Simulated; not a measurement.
**VPt3: parallel and opposed starts**

Does VPt3 prefer parallel or opposed moments?

Program: an electronic-structure code. Level of theory: LDA; plane-wave spin-polarised DFT, collinear, default PAW files, self-consistent single point. Results are calculated unless marked as measured.

Most raw output is cut from this account.

**1. Set-up**

Symmetry: Pm-3m, No. 221, cubic system. Conventional cell: a = 3.870 Å, b = 3.870 Å, c = 3.870 Å, α = 90.00°, β = 90.00°, γ = 90.00°. Nearest to V lie 12 Pt at 2.74 Å. Pt has 4 V at 2.74 Å and 8 Pt at 2.74 Å nearest. Farther neighbours are not listed.

**2. Start 1: ferro ++++**

The first start has every moment pointing the same way.

The input, input.yaml:

```yaml
crystal:
  lattice:
    - [3.87, 0.0, 0.0]
    - [0.0, 3.87, 0.0]
    - [0.0, 0.0, 3.87]
  atoms:
    - { symbol: V, position: [0.0, 0.0, 0.0], spin: 1.5 }
    - { symbol: Pt, position: [0.0, 0.5, 0.5], spin: 0.6 }
    - { symbol: Pt, position: [0.5, 0.0, 0.5], spin: 0.6 }
    - { symbol: Pt, position: [0.5, 0.5, 0.0], spin: 0.6 }
magnetization:
  spin_polarized: true
kpoints:
  mp_grid: { grid: [10, 10, 10] }
hamiltonian:
  xc: lda
scf:
  occupations: { method: fermi_dirac, width: 0.05 }
  lower_state_search: "off"
checkpoint:
  write: ground.run
  compress: false
  write_wavefunctions: false
  write_every: 100000
```

Command:

```console
$ dft run input.yaml --threads 2 --pin off --max-ram 5120MiB --backend cpu --events-out ev --progress --plain --runs-dir out
```

Wall time 9.6 s (2 threads of Arm Neoverse V2, shared host); peak memory 0.45 GiB.

Site moment by atom:

| atom | site moment (μB) |
| --- | --- |
| V1 | 1.28 |
| Pt2 | -0.05 |
| Pt3 | -0.05 |
| Pt4 | -0.05 |

The run ends ferromagnetic, with moments up to 1.28 μB; some typed moments fell under 0.15 μB.

**3. Start 2: antiferro q=(0,0,1/2) +−+−−++−**

Wavevectors q are in fractions of the reciprocal vectors of the first cell as typed.

Opposed moments come next; the k mesh has the same density, so that energies compare.

This order needs a doubled cell of 8 atoms.

input.yaml, the sections that differ from step 2:

```yaml
crystal:
  lattice:
    - [3.87, 0.0, 0.0]
    - [0.0, 3.87, 0.0]
    - [0.0, 0.0, 7.74]
  atoms:
    - { symbol: V, position: [0.0, 0.0, 0.0], spin: 1.5 }
    - { symbol: V, position: [0.0, 0.0, 0.5], spin: -1.5 }
    - { symbol: Pt, position: [0.0, 0.5, 0.25], spin: 0.6 }
    - { symbol: Pt, position: [0.0, 0.5, 0.75], spin: -0.6 }
    - { symbol: Pt, position: [0.5, 0.0, 0.25], spin: -0.6 }
    - { symbol: Pt, position: [0.5, 0.0, 0.75], spin: 0.6 }
    - { symbol: Pt, position: [0.5, 0.5, 0.0], spin: 0.6 }
    - { symbol: Pt, position: [0.5, 0.5, 0.5], spin: -0.6 }
kpoints:
  mp_grid: { grid: [10, 10, 5] }
# magnetization, hamiltonian, scf, checkpoint: as in step 2
```

The job ended after 48 s (2 threads; peak memory 0.87 GiB; 96 s of CPU time).

Site moment by atom:

| atom | site moment (μB) |
| --- | --- |
| V1 | 0.940 |
| V2 | -0.940 |
| Pt3 | 0.000 |
| Pt4 | 0.000 |
| Pt5 | 0.000 |
| Pt6 | 0.000 |
| Pt7 | 0.001 |
| Pt8 | -0.001 |

The run ends antiferromagnetic, with moments up to 0.940 μB; some typed moments fell under 0.15 μB, 23.7 meV an atom above the first run in free energy.

**4. Start 3: antiferro q=(0,1/2,1/2) +−+−+−+−**

A self-consistent run from these starting moments shows which magnetic state they lead to.

This order needs a doubled cell of 8 atoms.

This run holds the same structure in another cell (b 3.870 → 7.740 Å, c 7.740 → 5.473 Å, α 90.0 → 45.0°).

input.yaml, the sections that differ from step 3:

```yaml
crystal:
  lattice:
    - [3.87, 0.0, 0.0]
    - [0.0, 7.74, 0.0]
    - [0.0, 3.87, 3.87]
  atoms:
    - { symbol: V, position: [0.0, 0.0, 0.0], spin: 1.5 }
    - { symbol: V, position: [0.0, 0.5, 0.0], spin: -1.5 }
    - { symbol: Pt, position: [0.0, 0.0, 0.5], spin: 0.6 }
    - { symbol: Pt, position: [0.0, 0.5, 0.5], spin: -0.6 }
    - { symbol: Pt, position: [0.5, 0.75, 0.5], spin: 0.6 }
    - { symbol: Pt, position: [0.5, 0.25, 0.5], spin: -0.6 }
    - { symbol: Pt, position: [0.5, 0.25, 0.0], spin: 0.6 }
    - { symbol: Pt, position: [0.5, 0.75, 0.0], spin: -0.6 }
kpoints:
  mp_grid: { grid: [10, 5, 10] }
# magnetization, hamiltonian, scf, checkpoint: as in step 3
```

It took 96 s on 2 threads; peak memory 1.2 GiB.

Site moment by atom:

| atom | site moment (μB) |
| --- | --- |
| V1 | 0.810 |
| V2 | -0.810 |
| Pt3 | 0.000 |
| Pt4 | 0.000 |
| Pt5 | 0.000 |
| Pt6 | 0.000 |
| Pt7 | 0.000 |
| Pt8 | 0.000 |

The run ends antiferromagnetic, with moments up to 0.810 μB; some typed moments fell under 0.15 μB, 28.4 meV an atom above the first run in free energy.

**5. Start 4: antiferro q=(0,0,1/2) +−+−+−+−**

The density is converged from the given moments; the state reached depends on that start.

The cell is doubled to 8 atoms to hold this order.

input.yaml, the sections that differ from step 4:

```yaml
crystal:
  lattice:
    - [3.87, 0.0, 0.0]
    - [0.0, 3.87, 0.0]
    - [0.0, 0.0, 7.74]
  atoms:
    - { symbol: V, position: [0.0, 0.0, 0.0], spin: 1.5 }
    - { symbol: V, position: [0.0, 0.0, 0.5], spin: -1.5 }
    - { symbol: Pt, position: [0.0, 0.5, 0.25], spin: 0.6 }
    - { symbol: Pt, position: [0.0, 0.5, 0.75], spin: -0.6 }
    - { symbol: Pt, position: [0.5, 0.0, 0.25], spin: 0.6 }
    - { symbol: Pt, position: [0.5, 0.0, 0.75], spin: -0.6 }
    - { symbol: Pt, position: [0.5, 0.5, 0.0], spin: 0.6 }
    - { symbol: Pt, position: [0.5, 0.5, 0.5], spin: -0.6 }
kpoints:
  mp_grid: { grid: [10, 10, 5] }
# magnetization, hamiltonian, scf, checkpoint: as in step 4
```

The job ended after 48 s (2 threads; peak memory 0.87 GiB; 96 s of CPU time).

The run ends antiferromagnetic, with moments up to 0.940 μB; some typed moments fell under 0.15 μB, 23.7 meV an atom above the first run in free energy.

**6. Run 5 (antiferro q=(0,0,1/2) +−+−−+−+)**

The cell is doubled to 8 atoms to hold this order.

input.yaml, the sections that differ from step 5:

```yaml
crystal:
  lattice:
    - [3.87, 0.0, 0.0]
    - [0.0, 3.87, 0.0]
    - [0.0, 0.0, 7.74]
  atoms:
    - { symbol: V, position: [0.0, 0.0, 0.0], spin: 1.5 }
    - { symbol: V, position: [0.0, 0.0, 0.5], spin: -1.5 }
    - { symbol: Pt, position: [0.0, 0.5, 0.25], spin: 0.6 }
    - { symbol: Pt, position: [0.0, 0.5, 0.75], spin: -0.6 }
    - { symbol: Pt, position: [0.5, 0.0, 0.25], spin: -0.6 }
    - { symbol: Pt, position: [0.5, 0.0, 0.75], spin: 0.6 }
    - { symbol: Pt, position: [0.5, 0.5, 0.0], spin: -0.6 }
    - { symbol: Pt, position: [0.5, 0.5, 0.5], spin: 0.6 }
# magnetization, kpoints, hamiltonian, scf, checkpoint: as in step 5
```

The job ended after 49 s (2 threads; peak memory 0.87 GiB; 97 s of CPU time).

The run ends antiferromagnetic, with moments up to 0.940 μB; some typed moments fell under 0.15 μB, 23.7 meV an atom above the first run in free energy.

**7. Energies of the orders**

Lowest of the starts tried; no proof of the ground state; magnetic atoms are those with over 0.19 μB in the lowest state with moments; «order kept» is no where a typed moment turned over or fell under 0.15 μB. Ranking, by row:

| typed order | final state | order kept | energy over the lowest (meV an atom) | energy (meV a magnetic atom) | largest moment (μB) | net moment (μB a cell) | atoms |
| --- | --- | --- | --- | --- | --- | --- | --- |
| ferro ++++ | ferromagnetic | no | 0 | 0 | 1.283 | 1.234 | 4 |
| antiferro q=(0,0,1/2) +-+--+-+ | antiferromagnetic | no | 23.74 | 94.96 | 0.94 | 0 | 8 |
| antiferro q=(0,0,1/2) +-+--++- | antiferromagnetic | no | 23.74 | 94.96 | 0.94 | 0 | 8 |
| antiferro q=(0,0,1/2) +-+-+-+- | antiferromagnetic | no | 23.74 | 94.96 | 0.94 | 0 | 8 |
| antiferro q=(0,1/2,1/2) +-+-+-+- | antiferromagnetic | no | 28.39 | 113.6 | 0.81 | 0 | 8 |

**8. Summary of results**

* lowest state found: ferromagnetic (typed ferro ++++)
* largest site moment in that state: 1.28 μB
* net moment a cell in that state: 1.23 μB
* next state: antiferromagnetic, 95.0 meV a magnetic atom higher

**Reading.** Of the runs that finished, the ferromagnetic state from the start «ferro ++++» lies lowest, with moments up to 1.28 μB, 95 meV a magnetic atom below the next, an antiferromagnetic state.

**Limits.** Only free energies at a smearing of 0.05 eV are compared; with states at the Fermi level the differences shift at zero width. Only 3 distinct collinear end states were compared; further patterns, canted and longer-period orders are not in the ranking. The cell is a database entry; whether it is the phase that this substance takes at low temperature was not checked, so the results belong to this structure alone. The program's own search for lower states was off in the run that this rests on.

[Logs and program files are shortened in this print: banners, set-up blocks, solver, clock and traceback lines can be left out without a mark of their own.]

[Logs are printed without paths, hosts, clocks, repeated set-up lines and the standing remarks that a program may print on its own settings, such as how far it seeks lower states.]

[Hosts, paths, dates, database ids (printed as entryN), source tags and the programs' standing remarks are cut or masked in the printed files.]

[Where a cell is said to come from a database of computed structures, the database is the Materials Project.]
